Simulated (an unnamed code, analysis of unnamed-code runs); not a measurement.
# Vibrations at N_O in SiO2 (P3_121)

Which modes are local to N_O in SiO2 (P3_121), and how do they shift with mass?

Program: the unnamed code. Level of theory: plane-wave PAW DFT, PBE; finite-displacement force constants among the atoms nearest to a defect, the others at rest; PAW set soft_1. Results are calculated unless marked as measured.

**1. Starting point**

The cell holds 72 atoms: 24 Si, 47 O and 1 N. Cell: a = 10.042 Å, b = 10.042 Å, c = 11.019 Å, α = 90.0°, β = 90.0°, γ = 120.0°. It derives from SiO2 (space group P3_121). Nearest the centre at fractional (0.293, 0.421, 0.564): N14 at 0.22 Å, Si10 at 1.54 Å, Si30 at 1.61 Å, O16 at 2.61 Å, O9 at 2.69 Å, O35 at 2.71 Å, O15 at 2.73 Å, O4 at 2.77 Å. The cell carries charge −1.

The cell's shortest repeat is 10.0 Å.

**2. Vibrational modes, charge −1**

Forces under small displacements give the force constants. A mode that lives on the defect needs only the atoms around it, at up to six displacements each.

The 16 atoms nearest to the defect's light atom are displaced in turn, the others stay at rest.

The input, phon.qm1/input.yaml:

```yaml
crystal:
  lattice:
    - [10.04161212, 0.0, 0.0]
    - [-5.02080606, 8.69629119, 0.0]
    - [0.0, 0.0, 11.01850023]
  atoms:
    - { symbol: Si, position: [0.26036409059, 0.26082815233, -0.00139267103] }
    - { symbol: Si, position: [0.00515726411, 0.23501789784, 0.33432759901] }
    - { symbol: Si, position: [0.23926746273, 0.00027288021, 0.16655440877] }
    - { symbol: O, position: [0.13097551348, 0.19733935663, 0.39074967793] }
    - { symbol: O, position: [0.29248487283, 0.41892960365, 0.06451711005] }
    - { symbol: O, position: [0.07951370744, 0.37117236125, 0.23173654002] }
    - { symbol: O, position: [0.20607258086, 0.12580420091, 0.10069306573] }
    - { symbol: O, position: [0.37785333598, 0.07983184608, 0.26451732535] }
    - { symbol: O, position: [0.42030192063, 0.28256103414, 0.4387859168] }
    - { symbol: Si, position: [0.26448452579, 0.27244578207, 0.50034380542] }
    - { symbol: Si, position: [0.00148612183, 0.24314303198, 0.83118191438] }
    - { symbol: Si, position: [0.23733722361, 0.00496692468, 0.66266338986] }
    - { symbol: O, position: [0.12651271506, 0.207865432, 0.89664225728] }
    - { symbol: "N", position: [0.29617530772, 0.43787063111, 0.55024174329] }
    - { symbol: O, position: [0.07801969943, 0.38082292837, 0.73403931361] }
    - { symbol: O, position: [0.20416922109, 0.13158276045, 0.60288487708] }
    - { symbol: O, position: [0.37138263138, 0.07929924254, 0.7670987746] }
    - { symbol: O, position: [0.41952307392, 0.29190323335, 0.93480508252] }
    - { symbol: Si, position: [0.26143970425, 0.76064190887, -0.00027893866] }
    - { symbol: Si, position: [0.00099299859, 0.73812042354, 0.33457622104] }
    - { symbol: Si, position: [0.23731089454, 0.49853481728, 0.16671203711] }
    - { symbol: O, position: [0.12552768781, 0.70438957226, 0.40049188752] }
    - { symbol: O, position: [0.29049908098, 0.9184990764, 0.06379906793] }
    - { symbol: O, position: [0.08191922661, 0.87310846939, 0.23279528191] }
    - { symbol: O, position: [0.20429731257, 0.62451544907, 0.10094405595] }
    - { symbol: O, position: [0.37356060902, 0.58114234093, 0.26626417967] }
    - { symbol: O, position: [0.4173625693, 0.79205115235, 0.43749490976] }
    - { symbol: Si, position: [0.26006281465, 0.76311114618, 0.50454649513] }
    - { symbol: Si, position: [0.00181005351, 0.73928738892, 0.83074588713] }
    - { symbol: Si, position: [0.23945255695, 0.5032879974, 0.66156346895] }
    - { symbol: O, position: [0.12824558112, 0.70824074893, 0.8970117353] }
    - { symbol: O, position: [0.29273743818, 0.92831039057, 0.55798506614] }
    - { symbol: O, position: [0.08041020845, 0.87336188911, 0.7287119584] }
    - { symbol: O, position: [0.20720906328, 0.6434077392, 0.61644863557] }
    - { symbol: O, position: [0.36609293408, 0.58027284995, 0.77480046882] }
    - { symbol: O, position: [0.42346778421, 0.79619084909, 0.93937557841] }
    - { symbol: Si, position: [0.75908219198, 0.25748076712, 0.00081818632] }
    - { symbol: Si, position: [0.50102608706, 0.23662347174, 0.33435958191] }
    - { symbol: Si, position: [0.73715193039, -0.00259874638, 0.16843482138] }
    - { symbol: O, position: [0.63348389239, 0.20721353349, 0.39283996637] }
    - { symbol: O, position: [0.79074445568, 0.41626898536, 0.06557979981] }
    - { symbol: O, position: [0.58002521023, 0.37392129519, 0.23303584987] }
    - { symbol: O, position: [0.70379731763, 0.12301292923, 0.10286770852] }
    - { symbol: O, position: [0.87352187757, 0.07871479962, 0.26806293988] }
    - { symbol: O, position: [0.9230085777, 0.28700612229, 0.43731020037] }
    - { symbol: Si, position: [0.76395848375, 0.25895843005, 0.4981060175] }
    - { symbol: Si, position: [0.49882754235, 0.23650811052, 0.83249885493] }
    - { symbol: Si, position: [0.73796174786, -0.00058540948, 0.66732533992] }
    - { symbol: O, position: [0.62424720066, 0.20334045544, 0.89892023136] }
[... 5 lines left out ...]
    - { symbol: Si, position: [0.76118023479, 0.76014622281, -0.00116126142] }
    - { symbol: Si, position: [0.49683977666, 0.73612589289, 0.33658158229] }
    - { symbol: Si, position: [0.73835264168, 0.49854139339, 0.16732658481] }
[... 4 lines left out ...]
    - { symbol: O, position: [0.87450398994, 0.58027607149, 0.26797196877] }
    - { symbol: O, position: [0.91865792184, 0.79181990365, 0.43501805203] }
    - { symbol: Si, position: [0.76005654465, 0.75939082471, 0.50043716553] }
    - { symbol: Si, position: [0.49717158383, 0.73700761843, 0.834348958] }
    - { symbol: Si, position: [0.74045098224, 0.49783289446, 0.6654881753] }
    - { symbol: O, position: [0.62636196823, 0.70611032059, 0.89764128327] }
    - { symbol: O, position: [0.79101489868, 0.91723297532, 0.56598885217] }
    - { symbol: O, position: [0.58028491499, 0.8736293709, 0.73356646916] }
    - { symbol: O, position: [0.70917482019, 0.62538360331, 0.60203920535] }
    - { symbol: O, position: [0.87485571469, 0.57923528327, 0.76761108592] }
    - { symbol: O, position: [0.9197108044, 0.79223342098, 0.93315325589] }
  host:
    repeats: [2, 2, 2]
    atoms:
      - { symbol: Si, position: [0.52352922, 0.52352922, 0.0] }
      - { symbol: Si, position: [0.0, 0.47647078, 0.66666667] }
      # ... 7 more atoms of the perfect host
total_charge: -1
basis:
  ecutwfc: 420
  xc_grid: 2
hamiltonian:
  xc: pbe
  pseudopotentials: { kind: paw, paw: { folder: soft_1 } }
kpoints:
  mp_grid: { grid: [1, 1, 1] }
scf:
  occupations: { method: fermi_dirac, width: 0.01 }
  max_iter: 80
output: {}
checkpoint:
  read: "../qm1.relax_smeared.run"
  write: "../phon.qm1.run"
  compress: false
  write_wavefunctions: false
  write_every: 100000
phonons:
  supercell: [1, 1, 1]
  displaced_sites: [1, 3, 8, 9, 13, 14, 15, 25, 26, 27, 29, 33, 34, 44, 55, 57]
```

Launch:

```sh
> dft run input.yaml --threads 4 --pin off --max-ram 7536MiB --backend cpu --events-out ev --progress --plain --runs-dir out
```

Numbers of over 12 decimals in the logs are rounded to 6 here.

Output:

```text
[... repeated set-up lines and file paths are left out, and long positions are rounded to six places ...]
Engine: dft, aarch64-unknown-linux-gnu
Pseudopotentials: kind: paw
Pseudopotential: Si, paw, valence charge 4, recommended cutoff 420 eV (normal), soft_1/Si.paw
Pseudopotential: O, paw, valence charge 6, recommended cutoff 420 eV (normal), soft_1/O.paw
Pseudopotential: N, paw, valence charge 5, recommended cutoff 420 eV (normal), soft_1/N.paw
Functional definition: PBE
  parameter kappa = 0.804
  parameter beta = 0.066725
  exchange = pbe_x(kappa = kappa, mu = beta*pi^2/3)
  correlation = pbe_c(beta = beta)
Crystal: 72 atoms, lattice volume = 962.188 Å³
Basis set: ecut = 420 eV, 18793 PW (Γ), exchange–correlation on 144×144×150 points (8 copies of the dense FFT grid, shifted against one another)
Bands: 264, of which v1, the nominal top of the filled ones, is band 192 counted from 1 (191 counted from 0)
Symmetry: 1 space group operations
k-points: 1
Non-local potential: Si, projectors of the file, l = 0: 2, l = 1: 2, l = 2: 1
Non-local potential: O, projectors of the file, l = 0: 2, l = 1: 2, l = 2: 1
Non-local potential: N, projectors of the file, l = 0: 2, l = 1: 2, l = 2: 1
PAW form: soft (Blöchl's): semilocal exchange-correlation on the pseudo side does not see the compensation charge
PAW one-centre angular grid: Si, 110 points (default); XC on 64 Gauss nodes
PAW one-centre angular grid: O, 110 points (default); XC on 64 Gauss nodes
PAW one-centre angular grid: N, 110 points (default); XC on 64 Gauss nodes
Initial density: read from a saved state, or passed on in memory by an earlier SCF of this step, an earlier step, the calling program or the single point that the run made first
Initial wavefunctions: those read from a saved state, or passed on in memory by an earlier step or the calling program
Functional: x = pbe(κ = 0.804, μ = 0.219515), c = pbe(β = 0.066725)
iter 1 solved again at ethr=2.26e-11 eV; its pass at ethr=3.10e-3 eV (dr2=8.68e-8 eV) is discarded
SCF iter   1: F=—  HF=-42387.948520 eV  |F-HF|=—  |Δ(HF+E_count)|=         —  Δρ=3.07e-6  dr2=8.71e-8  ethr=2.26e-11  ⟨swp⟩=3.0  Hψ=736  notcnv=0
preconditioner: auto → Resta (q_TF=auto, 2.341 Å⁻¹)  ε∞=3.0  [insulator: Δε(μ)=3.416 eV  Ē_g=16.552 eV  σ=0.010 eV  W_gap=1.00  n_scr=212 (ndim 8)  ℏωp=23.5 eV  f_vac=0.140  D(μ)=0.00/eV (n_scr^D=0)  ε∞_Penn≈3.0]
SCF iter   2: F=—  HF=-42387.948520 eV  |F-HF|=—  |Δ(HF+E_count)|=   3.73e-9  Δρ=1.27e-6  dr2=1.99e-8  ethr=2.26e-11  ⟨swp⟩=2.0  Hψ=416  notcnv=0
SCF iter   3: F=—  HF=-42387.948520 eV  |F-HF|=—  |Δ(HF+E_count)|=   1.04e-8  Δρ=6.79e-7  dr2=5.60e-9  ethr=5.17e-12  ⟨swp⟩=2.0  Hψ=409  notcnv=0
SCF iter   4: F=—  HF=-42387.948520 eV  |F-HF|=—  |Δ(HF+E_count)|=   4.66e-9  Δρ=1.26e-7  dr2=1.56e-10  ethr=1.46e-12  ⟨swp⟩=2.0  Hψ=409  notcnv=0
SCF iter   5: F=-42387.948520 eV  HF=-42387.948520 eV  |F-HF|=2.91e-11  |Δ(HF+E_count)|=  1.89e-10  Δρ=8.36e-8  dr2=5.04e-11  ethr=1.00e-12  ⟨swp⟩=5.0  Hψ=933  notcnv=0
SCF 1 converged in 5 iterations: F = -42387.948520 eV  dr2 = 5.04e-11
[...]
SCF 2 converged in 9 iterations: F = -42387.948369 eV  dr2 = 2.59e-12
[...]
SCF 3 converged in 6 iterations: F = -42387.948369 eV  dr2 = 3.32e-12
[...]
SCF 4 converged in 9 iterations: F = -42387.948389 eV  dr2 = 2.14e-12
[...]
SCF 5 converged in 6 iterations: F = -42387.948389 eV  dr2 = 3.00e-12
[...]
SCF 6 converged in 9 iterations: F = -42387.948384 eV  dr2 = 2.13e-12
[...]
SCF 7 converged in 6 iterations: F = -42387.948383 eV  dr2 = 3.11e-12
[...]
SCF 8 converged in 9 iterations: F = -42387.948477 eV  dr2 = 9.36e-13
[...]
SCF 9 converged in 6 iterations: F = -42387.948480 eV  dr2 = 2.33e-12
[...]
SCF 10 converged in 8 iterations: F = -42387.948421 eV  dr2 = 3.99e-12
[...]
SCF 11 converged in 6 iterations: F = -42387.948422 eV  dr2 = 1.68e-12
[...]
SCF 12 converged in 8 iterations: F = -42387.948449 eV  dr2 = 5.74e-12
[...]
SCF 13 converged in 6 iterations: F = -42387.948443 eV  dr2 = 1.77e-12
[...]
SCF 14 converged in 8 iterations: F = -42387.948406 eV  dr2 = 6.00e-12
[...]
SCF 93 converged in 5 iterations: F = -42387.948394 eV  dr2 = 3.99e-12
[...]
SCF 94 converged in 8 iterations: F = -42387.948496 eV  dr2 = 5.36e-12
[...]
SCF 95 converged in 6 iterations: F = -42387.948495 eV  dr2 = 3.78e-12
[...]
SCF 96 converged in 9 iterations: F = -42387.948445 eV  dr2 = 1.65e-12
[...]
SCF 97 converged in 6 iterations: F = -42387.948449 eV  dr2 = 1.98e-12
SCF converged after 5 iterations
Free energy (F): -42387.948520 eV
Harris-Foulkes:  -42387.948520 eV  (|F-HF|=2.91e-11)
Internal energy: -42387.948520 eV  (E = F + TS)
E sigma→0 (E₀):  -42387.948520 eV
Fermi energy:    5.937066 eV
--- Per-component energies (eV) ---
  E_band       = -1809.709618
  E_kinetic    = 9277.939956
  E_local      = -24058.544055  (includes V_loc(G=0)·N_el)
  E_nonlocal   = 3018.089489
  E_hartree    = 8838.602792
  E_xc         = -4812.297101
  E_vxc        = -5559.463225  (∫ρ·V_xc dr)
  E_paw        = -20108.684019  (= ΣΔE_a)
  E_vpaw       = -2164.977401  (= ΣTr[D̂ρ^β])
  E_aug_tail   = 0.040230  (compensation charges beyond the density's cutoff)
  E_ewald      = -14543.095812
  E_smearing   = -0.000000  (= −TS)
  E_closure    = -0.000000  (closes the sum)
  E_deformation_potential = -11.204171  (in the stress; not in F)
  Σ components = -42387.948520   (vs F -42387.948520, Δ=0.00e0)
--- Forces (eV/Å), atoms counted from 1 ---
  atom   1  Si    -0.00095385     0.00038679     0.00026933
  atom   2  Si    -0.00001253    -0.00010596     0.00013735
  [... 1 atom left out ...]
  atom   4  O     -0.00022023    -0.00089307    -0.00015606
  [... 4 atoms left out ...]
  atom   9  O      0.00091761     0.00020504    -0.00030200
  atom  10  Si    -0.00216406     0.00017622    -0.00065217
  [... 3 atoms left out ...]
  atom  14  N      0.00137656     0.00015469    -0.00087080
  atom  15  O     -0.00047170    -0.00014605     0.00111507
  atom  16  O      0.00051774    -0.00092908     0.00029858
  [... 13 atoms left out ...]
  atom  30  Si    -0.00043821    -0.00043633     0.00083428
  [... 3 atoms left out ...]
  atom  34  O      0.00005755     0.00007732    -0.00007836
  atom  35  O      0.00029380     0.00008953     0.00047725
  [... 9 atoms left out ...]
  atom  45  O      0.00019653     0.00012940    -0.00079108
  [... 27 atoms left out ...]
  max |Σ_I F_I| component: 1.17e-6 eV/Å
--- Band table (eV) ---
  k-point 0: bands = ["-17.3188", "-16.9386", "-16.9187", "-16.9048", [... 256 left out ...] "13.5317", "13.5514", "13.5740", "13.6456"]
--- Phonons: 96 displaced members + reference (amplitude 0.0025 Å, Σ member SCF iterations 701) ---
  symmetry images taken by strict's conditions (phonons.symmetry_images: auto; settled by no image being taken that strict refuses)
  force constants formed among 16 of 72 sites (Si 1, O 3, O 8, Si 9, N 13, O 14, O 15, O 25, O 26, Si 27, Si 29, O 33, O 34, O 44, Si 55, O 57); the other 56 at rest. The modes move the named sites alone.
  the frequencies, the zero-point energy and the sums are of the block with the acoustic sum rule laid on its rows. Row sums over every site: 3.1e-4 eV/Å² at the most
  transpose residual: 3.8e-4 eV/Å²
  largest component of a force at the reference: 2.2e-3 eV/Å on a named site, 1.6e-3 eV/Å on a site at rest
  frequencies among the named sites at Γ of the cell (cm⁻¹): 157.12 180.53 190.42 197.41 204.26 209.04 230.70 235.95 251.95 262.52 275.95 296.73 306.86 315.70 331.58 343.09 349.74 368.61 376.42 380.86 400.61 412.11 415.11 448.46 477.42 495.14 552.22 564.69 [...]
  unstable modes among the named sites: 0
  frequencies as built, with no sum rule (cm⁻¹): 157.12 180.53 190.42 197.41 204.25 209.04 230.70 235.95 251.95 262.52 275.95 296.72 306.86 315.70 331.58 343.09 349.74 368.61 376.42 380.86 400.61 412.11 415.11 448.46 477.42 495.14 552.22 564.69 573.66 607.44 [...]
  zero-point energy: 1.667551 eV/cell   skipped modes (ω ≤ 0): 0
  not written: the harmonic force-constant file, the file of eigenvectors (these modes' are written with the force constants), the density of states and the dispersion, which are of every site
```

It took 8.7 min on 4 threads of Arm Neoverse V1, shared host; peak memory 1.1 GiB.

The column dr2 measures how far the density is from self-consistency, as an energy; F and HF (Harris–Foulkes) agree once it is small.

Frequencies (cm⁻¹): 157, 181, 190, 197, 204, 209, 231, 236, 252, 263, 276, 297, 307, 316, 332, 343, 350, 369, 376, 381, 401, 412, 415, 448, 477, 495, 552, 565, 574, 607, 618, 643, 654, 694, 706, 735, 817, 975, 978, 997, 1004, 1031, 1040, 1054, 1072, 1087, 1091, 1290.

The highest modes, neighbours within 0.3 cm⁻¹ together, with the atoms that hold the largest share of the mass-weighted motion:

```tsv
mode (cm⁻¹)	modes	mostly on	share
1290	1	N14	0.79
1091	1	8 O atoms	0.79
1087	1	9 O atoms	0.82
1072	1	O26	0.65
1054	1	O58	0.60
1040	1	7 O atoms	0.79
1031	1	4 O atoms	0.77
1004	1	2 O atoms	0.75
997	1	4 O atoms	0.82
978	1	O16	0.70
975	1	2 O atoms	0.83
817	1	3 Si atoms	0.64
```

Displacements in the mode at 1290 cm⁻¹, the longest set to 1:

```tsv
atom	x	y	z
N14	-0.46	0.66	0.59
Si30	0.13	-0.09	-0.18
Si10	0.08	-0.21	-0.09
O34	0.02	-0.05	0.03
O9	0.05	-0.02	-0.03
O4	-0.04	-0.01	-0.03
O35	-0.01	-0.03	-0.03
Si28	0.00	0.03	-0.03
```

The same force constants with one atom's mass changed (harmonic; one of equivalent atoms and modes; a selection: the three modes with most weight on each atom were tried, and rows pass where the shift fits the atom's share).

```tsv
atom	mass (u)	new mass (u)	mode (cm⁻¹)	with the new mass (cm⁻¹)	old over new
N14	14.007	15.000	1290	1256	1.027
N14	14.007	15.000	415	413	1.005
N14	14.007	15.000	157	154	1.017
Si10	28.085	29.974	817	809	1.009
Si30	28.085	29.974	706	702	1.006
Si10	28.085	29.974	694	688	1.009
Si10	28.085	29.974	574	563	1.019
Si30	28.085	29.974	565	555	1.018
```

**3. Outcome**

```yaml
atoms_displaced: 16
highest_modes: 1290, 1091, 1087, 1072 cm⁻¹
highest_mode_lies_on: N14, share 0.79
```

What this shows: The highest mode among the displaced atoms lies at 1290 cm⁻¹, with a share of 0.79 on N14. More than 3 % above the host's highest zone-centre mode (1201 cm⁻¹, from a linear-response run of the host's unit cell, which may be at another functional or a lower cutoff, so it is good to some per cent) lie 1290 cm⁻¹ (N14). A mode above the host's spectrum can't spread into the crystal, and holding atoms can only lower the highest mode, so that one is local unless the host has higher modes off the zone centre. In the relaxed cell the nearest neighbours of N14 are Si10 at 1.62 Å, Si30 at 1.62 Å and O34 at 2.73 Å. Limits: harmonic modes at zero temperature, the far atoms held, one cell of 72 atoms sampled at the zone centre, and PBE's own bond lengths, which move frequencies by a few per cent.

[Logs are printed without paths, hosts, clocks, repeated set-up lines and the standing remarks that a program may print on its own settings, such as how far it seeks lower states.]

[Hosts, paths, dates, database ids (printed as entryN), source tags and the programs' standing remarks are cut or masked in the printed files.]

[For some hosts the program warned that the k-mesh of the response run may be too coarse for force constants and the static dielectric constant; such warnings are not shown here.]
